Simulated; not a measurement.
# GaBO3 (R-3c): Be_Ga, q = 0, part 3 of 3

Aim: the structure, spin and electronic states of Be_Ga in GaBO3 (R-3c) with charge 0. The model is a cell of 80 host atoms with 1 Ga taken out and 1 Be put in.

Plane-wave PAW DFT, PBEsol and LDA; relaxation and single points of a defect supercell.

So far: The structure; Geometry, PBEsol; Single point on the relaxed structure.

## Step 4: Single point, LDA

Level of this step: plane-wave PAW DFT, LDA; single point of a neutral defect supercell on the structure relaxed with PBEsol.

LDA on the same structure is run to see how far the result rests on the functional, though not on the errors that semilocal functionals share.

The input, q0_M1.lda/input.yaml:

```yaml
crystal:
  checkpoint: "../q0_M1.relax_smeared.run"
  host: checkpoint
basis:
  ecutwfc: 420
  xc_grid: 2
hamiltonian:
  xc: lda
kpoints:
  mp_grid: { grid: [1, 1, 1] }
magnetization:
  spin_polarized: true
  initial_magnetization: 1
  spin_locking: { lock_magnetization: hard }
scf:
  occupations: { method: fermi_dirac, width: 0.01 }
  max_iter: 80
output:
  forces: true
  eigenvalues: true
  charged_corrections:
    epsilon: [3.9, 3.9, 3.48]
    static_epsilon: [10.39, 10.39, 11.08]
    defect_position: [0.5, 0.5, 0.5]
checkpoint:
  write: "../q0_M1.lda.run"
  compress: false
  write_wavefunctions: false
  write_every: 100000
```

Launch:

```sh
> dft run input.yaml --threads 4 --pin off --max-ram 6594MiB --backend cpu --events-out ev --progress --plain --runs-dir out
```

Numbers of over 12 decimals in the logs are rounded to 6 here.

The log of the run:

```text
[...]
Crystal: 80 atoms, lattice volume = 688.139 Å³
Basis set: ecut = 420 eV, 13447 PW (Γ), exchange–correlation on 150×150×150 points (8 copies of the dense FFT grid, shifted against one another)
Bands: 347, of which v1, the nominal top of the filled ones, is band 267 counted from 1 (266 counted from 0)
Symmetry: 1 space group operations
[...]
k-points: 1
[...]
Starting moments: Σ|m| = 1 μB on 80 of 80 sites
[...]
SCF iter   1: F=—  HF=-84822.206437 eV  |F-HF|=—  |Δ(HF+E_count)|=         —  Δρ=6.42e-2 (↑6.26e-2 ↓6.42e-2)  dr2=6.27e1  dr2_m=2.77e-1  M=1.000 μB ∫|m|=1.037 μB  β_m=0.30  ethr=3.10e-3  ⟨swp⟩=6.0  Hψ=2697  notcnv=0  defer=16
[...]
--- Forces (eV/Å), atoms counted from 1 ---
  atom   1  Ga     0.00089513     0.00167231    -0.00977773
  atom   2  Ga     0.00066023    -0.00145164    -0.00439725
  [... 12 atoms left out ...]
  atom  15  O      0.15871653     0.02450519    -0.05843343
  [... 11 atoms left out ...]
  atom  27  O     -0.05790364    -0.14686241    -0.06043044
  [... 5 atoms left out ...]
  atom  33  B      0.00082242     0.00439770     0.00098011
  [... 4 atoms left out ...]
  atom  38  O      0.00912922    -0.28696229     0.12687073
  [... 7 atoms left out ...]
  atom  46  O     -0.09572011     0.12303844    -0.05911335
  [... 6 atoms left out ...]
  atom  53  B     -0.00001036     0.00150265     0.00016770
  [... 5 atoms left out ...]
  atom  59  O      0.24435201     0.15012690     0.12686198
  [... 3 atoms left out ...]
  atom  63  B     -0.00417670    -0.00257401     0.00167431
  [... 6 atoms left out ...]
  atom  70  O     -0.25383065     0.13582401     0.12508903
  [... 1 atom left out ...]
  atom  72  Be     0.00081517     0.00130079    -0.09176478
  [... 8 atoms left out ...]
  max |Σ_I F_I| component: 9.74e-5 eV/Å
--- Band table (eV) ---
[...]
[key lines of the parts left out:]
SCF converged after 25 iterations
Magnetization: 1.0000 μB (267.0000 up, 266.0000 down)
Free energy (F): -84796.366586 eV
Fermi energy:    7.373256 (↑ 9.251798, ↓ 7.373256) eV
```

The job ended after 25 s (4 threads of Arm Neoverse V2, shared host; peak memory 1.6 GiB; 99 s of CPU time).

Under LDA at the zone centre alone the largest force component on this structure is 0.29 eV/Å, so it isn't at rest in these settings. Filled and empty levels lie 0.00 eV apart, against 0.00 eV under PBEsol at the same k-points.

The largest moments in the atoms' spheres: O70 0.12, O38 0.12, O59 0.12, O9 0.03, O8 0.03, O10 0.03 μB.

## Step 5: A twin run

The first relaxation is repeated from undisplaced atoms, with a change in its input.

The input, q0_M1.try0/input.yaml:

```yaml
crystal:
  lattice:
    - [4.58490462, 2.64709591, 9.44984534]
    - [-4.58490462, 2.64709591, 9.44984534]
    - [0.0, -5.29419183, 9.44984534]
  atoms:
    - { symbol: Ga, position: [0.25, 0.25, 0.25] }
    - { symbol: Ga, position: [0.0, 0.0, 0.0] }
[... 11 atom lines left out ...]
    - { symbol: B, position: [0.375, 0.375, 0.875] }
    - { symbol: O, position: [0.47446154, 0.27553846, 0.625] }
[... 11 atom lines left out ...]
    - { symbol: O, position: [0.27553846, 0.625, 0.47446154] }
[... 5 atom lines left out ...]
    - { symbol: B, position: [0.125, 0.625, 0.625] }
[... 4 atom lines left out ...]
    - { symbol: O, position: [0.375, 0.52553846, 0.72446154] }
[... 5 atom lines left out ...]
    - { symbol: B, position: [0.875, 0.375, 0.375] }
[... 1 atom line left out ...]
    - { symbol: O, position: [0.625, 0.47446154, 0.27553846] }
[... 6 atom lines left out ...]
    - { symbol: B, position: [0.625, 0.125, 0.625] }
[... 5 atom lines left out ...]
    - { symbol: O, position: [0.72446154, 0.375, 0.52553846] }
[... 3 atom lines left out ...]
    - { symbol: B, position: [0.625, 0.625, 0.125] }
[... 6 atom lines left out ...]
    - { symbol: O, position: [0.52553846, 0.72446154, 0.375] }
[... 1 atom line left out ...]
    - { symbol: Be, position: [0.5, 0.5, 0.5] }
[... 7 atom lines left out ...]
    - { symbol: O, position: [0.52553846, 0.72446154, 0.875] }
  host:
    repeats: [2, 2, 2]
    atoms:
      - { symbol: Ga, position: [0.5, 0.5, 0.5] }
      - { symbol: Ga, position: [0.0, 0.0, 0.0] }
      # ... 8 more atoms of the perfect host
basis:
  ecutwfc: 420
  xc_grid: 2
hamiltonian:
  xc: pbesol
kpoints:
  mp_grid: { grid: [1, 1, 1] }
magnetization:
  spin_polarized: true
  initial_magnetization: 1
  spin_locking: { lock_magnetization: hard }
scf:
  occupations: { method: fermi_dirac, width: 0.01 }
  max_iter: 80
output:
  forces: true
  charged_corrections:
    epsilon: [3.9, 3.9, 3.48]
    static_epsilon: [10.39, 10.39, 11.08]
    defect_position: [0.5, 0.5, 0.5]
relax:
  f_tol: 0.02
  max_steps: 40
  escape_saddle: false
```

The log of the run:

```text
[...]
Crystal: 80 atoms, lattice volume = 688.139 Å³
Basis set: ecut = 420 eV, 13447 PW (Γ), exchange–correlation on 150×150×150 points (8 copies of the dense FFT grid, shifted against one another)
Bands: 347, of which v1, the nominal top of the filled ones, is band 267 counted from 1 (266 counted from 0)
Symmetry: 6 space group operations
[...]
k-points: 1
[...]
Starting moments: Σ|m| = 1 μB on 80 of 80 sites
[...]
SCF iter   1: F=—  HF=-85675.274064 eV  |F-HF|=—  |Δ(HF+E_count)|=         —  Δρ=6.40e-2 (↑6.29e-2 ↓6.40e-2)  dr2=6.28e1  dr2_m=1.20e-1  M=1.000 μB ∫|m|=1.024 μB  β_m=0.30  ethr=3.10e-3  ⟨swp⟩=6.0  Hψ=2688  notcnv=0  defer=12
[...]
SCF iter  10: F=-85651.614747 eV  HF=-85651.614747 eV  |F-HF|=2.37e-7  |Δ(HF+E_count)|=   6.23e-6  Δρ=6.28e-6 (↑5.56e-6 ↓6.28e-6)  dr2=7.13e-7  dr2_m=1.30e-8  M=1.000 μB ∫|m|=1.109 μB  ethr=1.88e-9  ⟨swp⟩=2.0  Hψ=2274  notcnv=0
SCF 1 converged in 10 iterations: F = -85651.614747 eV  dr2 = 7.13e-7
[...]
relax step   1: F+E_penalty+E_count = -85651.61474731 eV  Δ(F+E_penalty+E_count) = +0.000e0 eV  max|allowed force component| = 7.058e-1 eV/Å  Δτ_max = 0.0000 Å  (10 SCF iters, dr2 threshold 1.00e-5 eV, accepted)
[...]
relax step   2: F+E_penalty+E_count = -85651.78131080 eV  Δ(F+E_penalty+E_count) = -1.666e-1 eV  max|allowed force component| = 4.096e-1 eV/Å  Δτ_max = 0.0383 Å  (6 SCF iters, dr2 threshold 3.11e-5 eV, accepted)
[...]
relax step   5: F+E_penalty+E_count = -85651.83266041 eV  Δ(F+E_penalty+E_count) = -1.905e-3 eV  max|allowed force component| = 9.799e-3 eV/Å  Δτ_max = 0.0053 Å  (7 SCF iters, accepted)
NSCF: frozen V_eff on 1 k-points
[...]
SCF converged after 7 iterations
[...]
Magnetization: 1.0000 μB (267.0000 up, 266.0000 down)
Absolute magnetization: 1.1201 μB (∫|ρ↑−ρ↓|, with the PAW one-centre terms)
[...]
Per-site moments (μB) at R_I (Å): [(-0.000422778, 0.825945), (-0.000236324, 0.825188), (-0.000310972, 0.569830), [... 77 left out ...]
Free energy (F): -85651.832660 eV
[...]
Internal energy: -85651.818751 eV  (E = F + TS)
E sigma→0 (E₀):  -85651.825706 eV
Entropy (-TS):   -0.013909 eV (-0.174 meV/atom)
Fermi energy:    7.479371 (↑ 9.488749, ↓ 7.479371) eV
[...]
--- Forces (eV/Å), atoms counted from 1 ---
  atom   1  Ga    -0.00000000    -0.00000000     0.00603903
  atom   2  Ga     0.00000000    -0.00000000     0.00000000
  [... 11 atoms left out ...]
  atom  14  B      0.00375304     0.00509694     0.00144810
  atom  15  O     -0.00232593    -0.00215280    -0.00444475
  [... 11 atoms left out ...]
  atom  27  O     -0.00070142     0.00309071    -0.00444475
  [... 5 atoms left out ...]
  atom  33  B      0.00629060    -0.00070176    -0.00144810
  [... 4 atoms left out ...]
  atom  38  O     -0.00302735     0.00093791     0.00444475
  [... 5 atoms left out ...]
  atom  44  B     -0.00629060     0.00070176     0.00144810
  [... 1 atom left out ...]
  atom  46  O      0.00302735    -0.00093791    -0.00444475
  [... 12 atoms left out ...]
  atom  59  O      0.00070142    -0.00309071     0.00444475
  [... 10 atoms left out ...]
  atom  70  O      0.00232593     0.00215280     0.00444475
  [... 1 atom left out ...]
  atom  72  Be     0.00000000     0.00000000    -0.00000000
  [... 8 atoms left out ...]
  max |Σ_I F_I| component: 3.47e-18 eV/Å
--- Band table (eV) ---
[...]
--- Relaxed structure (5 steps of the walk, 5 accepted, 0 SCFs on fresh bases) ---
  F+E_penalty+E_count = -85651.83266041 eV   max|allowed force component| = 9.799e-3 eV/Å
  atoms:
    - { symbol: Ga, position: [0.249156, 0.249156, 0.249156] }
    - { symbol: Ga, position: [0, 0, 0] }
[...]
- { symbol: B, position: [0.375697, 0.377225, 0.869367] }
    - { symbol: O, position: [0.475066, 0.282472, 0.621820] }
[...]
- { symbol: O, position: [0.282472, 0.621820, 0.475066] }
[...]
- { symbol: B, position: [0.130633, 0.624303, 0.622775] }
[...]
- { symbol: O, position: [0.378180, 0.524934, 0.717528] }
    [... 5 atoms left out ...]
    - { symbol: B, position: [0.869367, 0.375697, 0.377225] }
    [... 1 atom left out ...]
    - { symbol: O, position: [0.621820, 0.475066, 0.282472] }
    [... 12 atoms left out ...]
    - { symbol: O, position: [0.717528, 0.378180, 0.524934] }
    [... 10 atoms left out ...]
    - { symbol: O, position: [0.524934, 0.717528, 0.378180] }
    [... 1 atom left out ...]
    - { symbol: Be, position: [0.5, 0.5, 0.5] }
    [... 8 atoms left out ...]
```

Wall time 52 s (4 threads); peak memory 1.8 GiB; 3.4 min of CPU time.

The change under test: symmetric start. Keys that steer the run, such as step limits, occupations and the start, can differ too, as the input shows.

Step by step:

```csv
step,energy less that of the first step (eV),largest force component (eV/Å)
1,0.0000,0.7058
2,-0.1666,0.4096
3,-0.2087,0.1067
4,-0.2160,0.0536
5,-0.2179,0.0098
```

The run keeps the 6 symmetry operations that it works with, so distortions that break them were not tested.

The atoms that moved most (Å):

| atom | dx | dy | dz | length |
| --- | --- | --- | --- | --- |
| O27 | 0.046 | 0.007 | 0.041 | 0.062 |
| O46 | -0.017 | -0.044 | 0.041 | 0.062 |
| O15 | -0.029 | 0.037 | 0.041 | 0.062 |
| O38 | 0.017 | 0.044 | -0.041 | 0.062 |
| O70 | 0.029 | -0.037 | -0.041 | 0.062 |
| O59 | -0.046 | -0.007 | -0.041 | 0.062 |
| B63 | 0.007 | -0.038 | 0.026 | 0.046 |
| B14 | -0.007 | 0.038 | -0.026 | 0.046 |

With the change (symmetric start) the relaxation ends 0.276 eV above the first.

From the caveats of place-levels on the PBEsol run of this state at the zone centre alone, each cut to its opening words:

- charge 0 (1 μB): its only k-point is the zone centre, where a defect's energies can be off by tenths of an eV or more
- charge 0 (1 μB): its displacements don't fall off away from the defect: farther atoms stand 0.013 Å off the host's places

The relaxation ends 2.7 meV an atom lower, with a largest force component of 0.0098 eV/Å.

## Step 6: What came out

```
charge                                                                 : 0
total moment                                                           : 1.00 μB, locked in the input
energy gained in the first finished relaxation of this state as set up : 2.65 eV, from the randomly displaced start
largest displacement from the ideal sites (PBEsol)                     : 0.74 Å
neighbours of Be72 (PBEsol)                                            : O 1.61, O 1.61, O 1.61, O 2.58, O 2.58, O 2.58 Å
move of Be72 off its site                                              : 0.74 Å
states at the filling edge                                             : filled in part
largest moment in an atom's sphere                                     : 0.13 μB on O70; 2 others come within a tenth of that
largest moment in an atom's sphere                                     : 0.12 μB on O70; 2 others come within a tenth of that
```

In words: At charge 0 the cell relaxes by 2.65 eV from its start (a figure that depends in part on that start) in its first finished relaxation; after the last one (PBEsol) atoms stand up to 0.74 Å from the ideal sites. place-levels (PBEsol) holds charge 0 at 1 μB, and puts (0/−1) at 0.54 eV above the valence top, with a gap of 4.16 eV. The energy fell by 2.653 eV from the randomly displaced start; against the sites as typed, Be72 ends farthest off, by 0.74 Å. Be72 ends 0.74 Å from where it was put, so the defect's name tells the start alone. Under PBEsol at the zone centre alone, some levels at the filling edge are filled in part, under a smearing of 0.01 eV. With the change (symmetric start) the relaxation ends 0.276 eV above the first. Fixed occupations did not converge here, and a width of 0.01 eV did. What this leaves open: sampling at the zone centre alone can move energies of charged and open-shell states by tenths of an eV or more in cells of this size; PBEsol makes the gap too small and tends to spread out bound carriers.

[Logs are printed without paths, hosts, clocks, repeated set-up lines and the standing remarks that a program may print on its own settings, such as how far it seeks lower states.]

[Hosts, paths, dates, database ids (printed as entryN), source tags and the programs' standing remarks are cut or masked in the printed files.]

[A defect's name tells the site on which it was built; relaxed atoms can leave that site.]

[For some hosts the program warned that the k-mesh of the response run may be too coarse for force constants and the static dielectric constant; such warnings are not shown here.]
